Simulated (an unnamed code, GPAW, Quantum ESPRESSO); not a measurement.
# Bands by layer and vacuum level of monolayer T-PbI2

Wanted: the bands by layer, the work function or ionisation potential, and valence spectra of monolayer T-PbI2. Spin–orbit coupling is left out of the bands unless a step names it.

Calculated with the unnamed code, Quantum ESPRESSO 7.5 and GPAW 26.7.0; DFT, LDA, plane-wave PAW, default files, scalar-relativistic, in the first sound run; inputs show where later runs differ.

Most raw output is cut from this account.

### Step 1. Starting point

Symmetry: P6_3mc, No. 186, hexagonal system. Conventional cell: a = 4.632 Å, b = 4.632 Å, c = 29.219 Å, α = 90.00°, β = 90.00°, γ = 120.00°. Pb has 6 I at 3.26 Å nearest. Nearest to Pb lie 6 I at 3.26 Å. I has 3 Pb at 3.26 Å nearest. Nearest to I lie 3 Pb at 3.26 Å. Nearest to I lie 3 Pb at 3.26 Å. Farther neighbours and most contacts between anions are not listed.

### Step 2. The crystal that the slab is cut from

The crystal itself, as given and without relaxation, is the reference for what the surface changes.

input.yaml reads:

```yaml
crystal:
  lattice:
    - [4.6316955482, 0.0, 0.0]
    - [-2.3158477741, 4.0111660074, 0.0]
    - [0.0, 0.0, 29.218846]
  atoms:
    - { symbol: Pb, position: [0.6666666667, 0.3333333333, 0.50021575] }
    - { symbol: Pb, position: [0.6666666667, 0.3333333333, 0.24981199] }
    - { symbol: Pb, position: [0.3333333333, 0.6666666667, 0.00021575] }
    - { symbol: Pb, position: [0.3333333333, 0.6666666667, 0.74981199] }
    - { symbol: I, position: [0.0, 0.0, 0.56388922] }
    - { symbol: I, position: [0.3333333333, 0.6666666667, 0.43644175] }
    - { symbol: I, position: [0.0, 0.0, 0.31345658] }
    - { symbol: I, position: [0.6666666667, 0.3333333333, 0.68618371] }
    - { symbol: I, position: [0.6666666667, 0.3333333333, 0.93644175] }
    - { symbol: I, position: [0.0, 0.0, 0.06388922] }
    - { symbol: I, position: [0.0, 0.0, 0.81345658] }
    - { symbol: I, position: [0.3333333333, 0.6666666667, 0.18618371] }
kpoints:
  mp_grid: { grid: [6, 6, 1] }
scf:
  occupations: { method: fermi_dirac, width: 0.02 }
  n_extra_bands: 27
hamiltonian:
  xc: lda
  pseudopotentials: { kind: paw }
output:
  forces: true
  stress: true
  efg: { contact_densities: true }
  dos:
    projected: true
    de: 0.05
    e_range: [-30, 12]
    nscf_kmesh: { grid: [12, 12, 2] }
```

Started as:

```sh
$ dft run input.yaml --threads 8 --pin off --max-ram 14336MiB --backend cpu --events-out ev --progress --plain --runs-dir out
```

It took 49 s on 8 threads of AMD EPYC 7B13 (Zen 3), shared host; peak memory 4.1 GiB.

Numbers from this step:

- free energy: -105262.9182 eV
- Fermi energy: 4.881 eV
- symmetry operations: 12
- pressure: -1.978 GPa
- gap on the k-mesh: 2.183 eV
- zero of energy: valence-band maximum
- share of occupied states in no projected shell: 0.0028 of the occupied states in the window

The DOS has structure finer than the step of the table below, so its rows give means over 1 eV, whole bins alone (the curve runs from -17.4 to 7.49 eV). Peaks (eV: height): total -15.9: 275, -11.2: 65.1; I 5p -1.7: 16.1, -0.7: 31.8, -0.3: 18.0, 3.8: 6.94; I 5s -11.2: 61.9; Pb 6s -7.3: 22.6; Pb 6p -11.3: 2.65, -1.8: 4.43, 3.8: 18.6.

The DOS by E, zero at the valence-band maximum; means over each step; values in states/eV/cell:

| E (eV) | total | I 5p | I 5s | Pb 6s | Pb 6p | Pb 5d |
| --- | --- | --- | --- | --- | --- | --- |
| -16 | 40.0 | 0.0527 | 0.0658 | 2.9e-4 | 0.00417 | 39.9 |
| -15 | 0 | 0 | 0 | 0 | 0 | 0 |
| -14 | 0 | 0 | 0 | 0 | 0 | 0 |
| -13 | 0 | 0 | 0 | 0 | 0 | 0 |
| -12 | 3.15 | 0.0312 | 2.70 | 0.274 | 0.141 | 0.00154 |
| -11 | 12.8 | 0.0256 | 12.0 | 0.134 | 0.662 | 0.0676 |
| -10 | 0 | 0 | 0 | 0 | 0 | 0 |
| -9 | 0 | 0 | 0 | 0 | 0 | 0 |
| -8 | 0 | 0 | 0 | 0 | 0 | 0 |
| -7 | 8.00 | 1.01 | 0.485 | 6.49 | 0.00292 | 0.00102 |
| -6 | 0 | 0 | 0 | 0 | 0 | 0 |
| -5 | 0 | 0 | 0 | 0 | 0 | 0 |
| -4 | 0 | 0 | 0 | 0 | 0 | 0 |
| -3 | 3.97 | 2.68 | 0.0429 | 0.00307 | 1.22 | 0.00144 |
| -2 | 15.2 | 11.5 | 0.134 | 0.0611 | 3.40 | 0.00792 |
| -1 | 20.6 | 19.2 | 0.0565 | 0.166 | 1.04 | 0.0382 |
| 0 | 8.22 | 7.25 | 0.00676 | 0.844 | 0.0626 | 0.00527 |
| 1 | 0 | 0 | 0 | 0 | 0 | 0 |
| 2 | 0.178 | 0.0147 | 0.0140 | 7.8e-5 | 0.143 | 0 |
| 3 | 8.68 | 1.67 | 0.323 | 0.00178 | 6.29 | 3.7e-4 |
| 4 | 15.1 | 4.08 | 0.182 | 0.00147 | 9.86 | 4.1e-4 |
| 5 | 0.138 | 0.00185 | 0 | 8.0e-5 | 0.00139 | 0 |
| 6 | 6.79 | 0.0529 | 8.4e-4 | 0.00185 | 0.0474 | 0 |

Recipe: projected DOS times atomic cross section and asymmetry factor (unpolarised light, 45° from the beam), occupied states only, Fermi edge at 300 K, a Lorentzian width of 0.05 eV growing by 0 eV per eV of binding energy, and a resolution of 0.2 eV. Curves are cut 10 eV under the photon energy, above any shell that the free atom's threshold puts out of reach, or at the lower edge of the window: 10.2 eV at 21.2 eV, 17.4 eV at 100 eV, 17.4 eV at 1486.7 eV, 17.4 eV at 5950 eV and 17.4 eV at 8047.8 eV. Matrix elements of the solid and inelastic losses aren't modelled, nor non-dipole terms, which matter above 3 keV.

How the area divides among the shells (%):

| shell | 21.2 eV | 100 eV | 1486.7 eV | 5950 eV | 8047.8 eV |
| --- | --- | --- | --- | --- | --- |
| Pb 6s | 3.1 | 0.8 | 1.8 | 3.6 | 4.6 |
| Pb 6p | 6.5 | 0.7 | 0.9 | 1.6 | 1.9 |
| Pb 5d | 0.0 | 86.4 | 75.3 | 67.4 | 63.4 |
| I 5s | 0.0 | 4.2 | 6.8 | 10.7 | 12.8 |
| I 5p | 90.4 | 8.0 | 15.1 | 16.7 | 17.4 |

Cross sections used, in Mb an electron:

| shell | 21.2 eV | 100 eV | 1486.7 eV | 5950 eV | 8047.8 eV |
| --- | --- | --- | --- | --- | --- |
| Pb 6s | 0.31 | 0.014 | 4.9e-4 | 4.6e-5 | 2.6e-5 |
| Pb 6p | 0.99 | 0.014 | 2.8e-4 | 2.4e-5 | 1.3e-5 |
| Pb 5d | - | 0.35 | 0.0037 | 1.5e-4 | 6.5e-5 |
| I 5s | - | 0.046 | 9.6e-4 | 7.1e-5 | 3.8e-5 |
| I 5p | 1.9 | 0.024 | 7.5e-4 | 3.8e-5 | 1.8e-5 |

### Step 3. Relaxation

System of this step: PbI2. The cell holds 3 atoms: 2 I and 1 Pb. Its edges and angles: a = 4.632 Å, b = 4.632 Å, c = 18.719 Å, α = 90.0°, β = 90.0°, γ = 120.0°. It derives from PbI2. How the cell was made: sheets cut from a layered crystal; 1 sheet. Regions: L1, 1 atom (1 I); L2, 1 atom (1 Pb); L3, 1 atom (1 I). Vacuum lies along c.

The cut or typed positions aren't at rest, and spectra shift with geometry, so the relaxation comes first. A dispersion term is on. Its parameters are those fitted for PBE, a rough choice beside LDA, which binds strongly by itself.

input.yaml reads:

```yaml
crystal:
  lattice:
    - [4.631695548, 0.0, 0.0]
    - [-2.315847774, 4.011166007, 0.0]
    - [0.0, 0.0, 18.7187663885]
  atoms:
    - { symbol: I, position: [0.0, 0.0, 0.599332571] }
    - { symbol: Pb, position: [0.666666667, 0.333333333, 0.499987271] }
    - { symbol: I, position: [0.333333333, 0.666666667, 0.400667429] }
kpoints:
  mp_grid: { grid: [6, 6, 1] }
scf:
  occupations: { method: fermi_dirac, width: 0.02 }
  n_extra_bands: 8
hamiltonian:
  xc: lda
  pseudopotentials: { kind: paw }
  dispersion: d3bj
output:
  forces: true
  write_potential: true
  volumetric_format: []
relax:
  f_tol: 0.03
  max_steps: 45
```

Wall time 2 s (8 threads); peak memory 0.75 GiB; 12 s of CPU time.

Step by step:

| step | energy less that of the first step (eV) | largest force component (eV/Å) |
| --- | --- | --- |
| 1 | 0.0000 | 0.4061 |
| 2 | -0.0493 | 0.0587 |
| 3 | -0.0502 | 0.0059 |

The run keeps the 12 symmetry operations that it works with, so distortions that break them were not tested.

The atoms that moved most (Å):

| atom | dx | dy | dz | length |
| --- | --- | --- | --- | --- |
| I1 | 0.000 | 0.000 | -0.120 | 0.120 |
| I3 | 0.000 | 0.000 | 0.120 | 0.120 |

Final coordinates:

```xyz
3
Lattice="4.6317 0.0000 0.0000 -2.3158 4.0112 0.0000 0.0000 0.0000 18.7188" Properties=species:S:1:pos:R:3
I     0.0000    0.0000   11.0990
Pb    2.3158    1.3371    9.3593
I     0.0000    2.6741    7.6196
```

Numbers from this step:

- free energy: -26316.3030 eV
- Fermi energy: -1.418 eV
- gap on the k-mesh: 2.209 eV
- ionisation potential, upper face: 6.563 eV
- upper vacuum level less the lowest empty level (Kohn–Sham affinity): 4.354 eV
- ionisation potential, lower face: 6.563 eV

The relaxation ends 17 meV an atom lower, with a largest force component of 0.0059 eV/Å.

(Part 1 of 3 ends here.)

[Logs are printed without paths, hosts, clocks, repeated set-up lines and the standing remarks that a program may print on its own settings, such as how far it seeks lower states.]

[Hosts, paths, dates, database ids (printed as entryN), source tags and the programs' standing remarks are cut or masked in the printed files.]

[Maps of the electrostatic potential energy from the unnamed code leave out the sawtooth potential of an applied field or a dipole correction, so their vacuum need not be flat; work functions include it.]
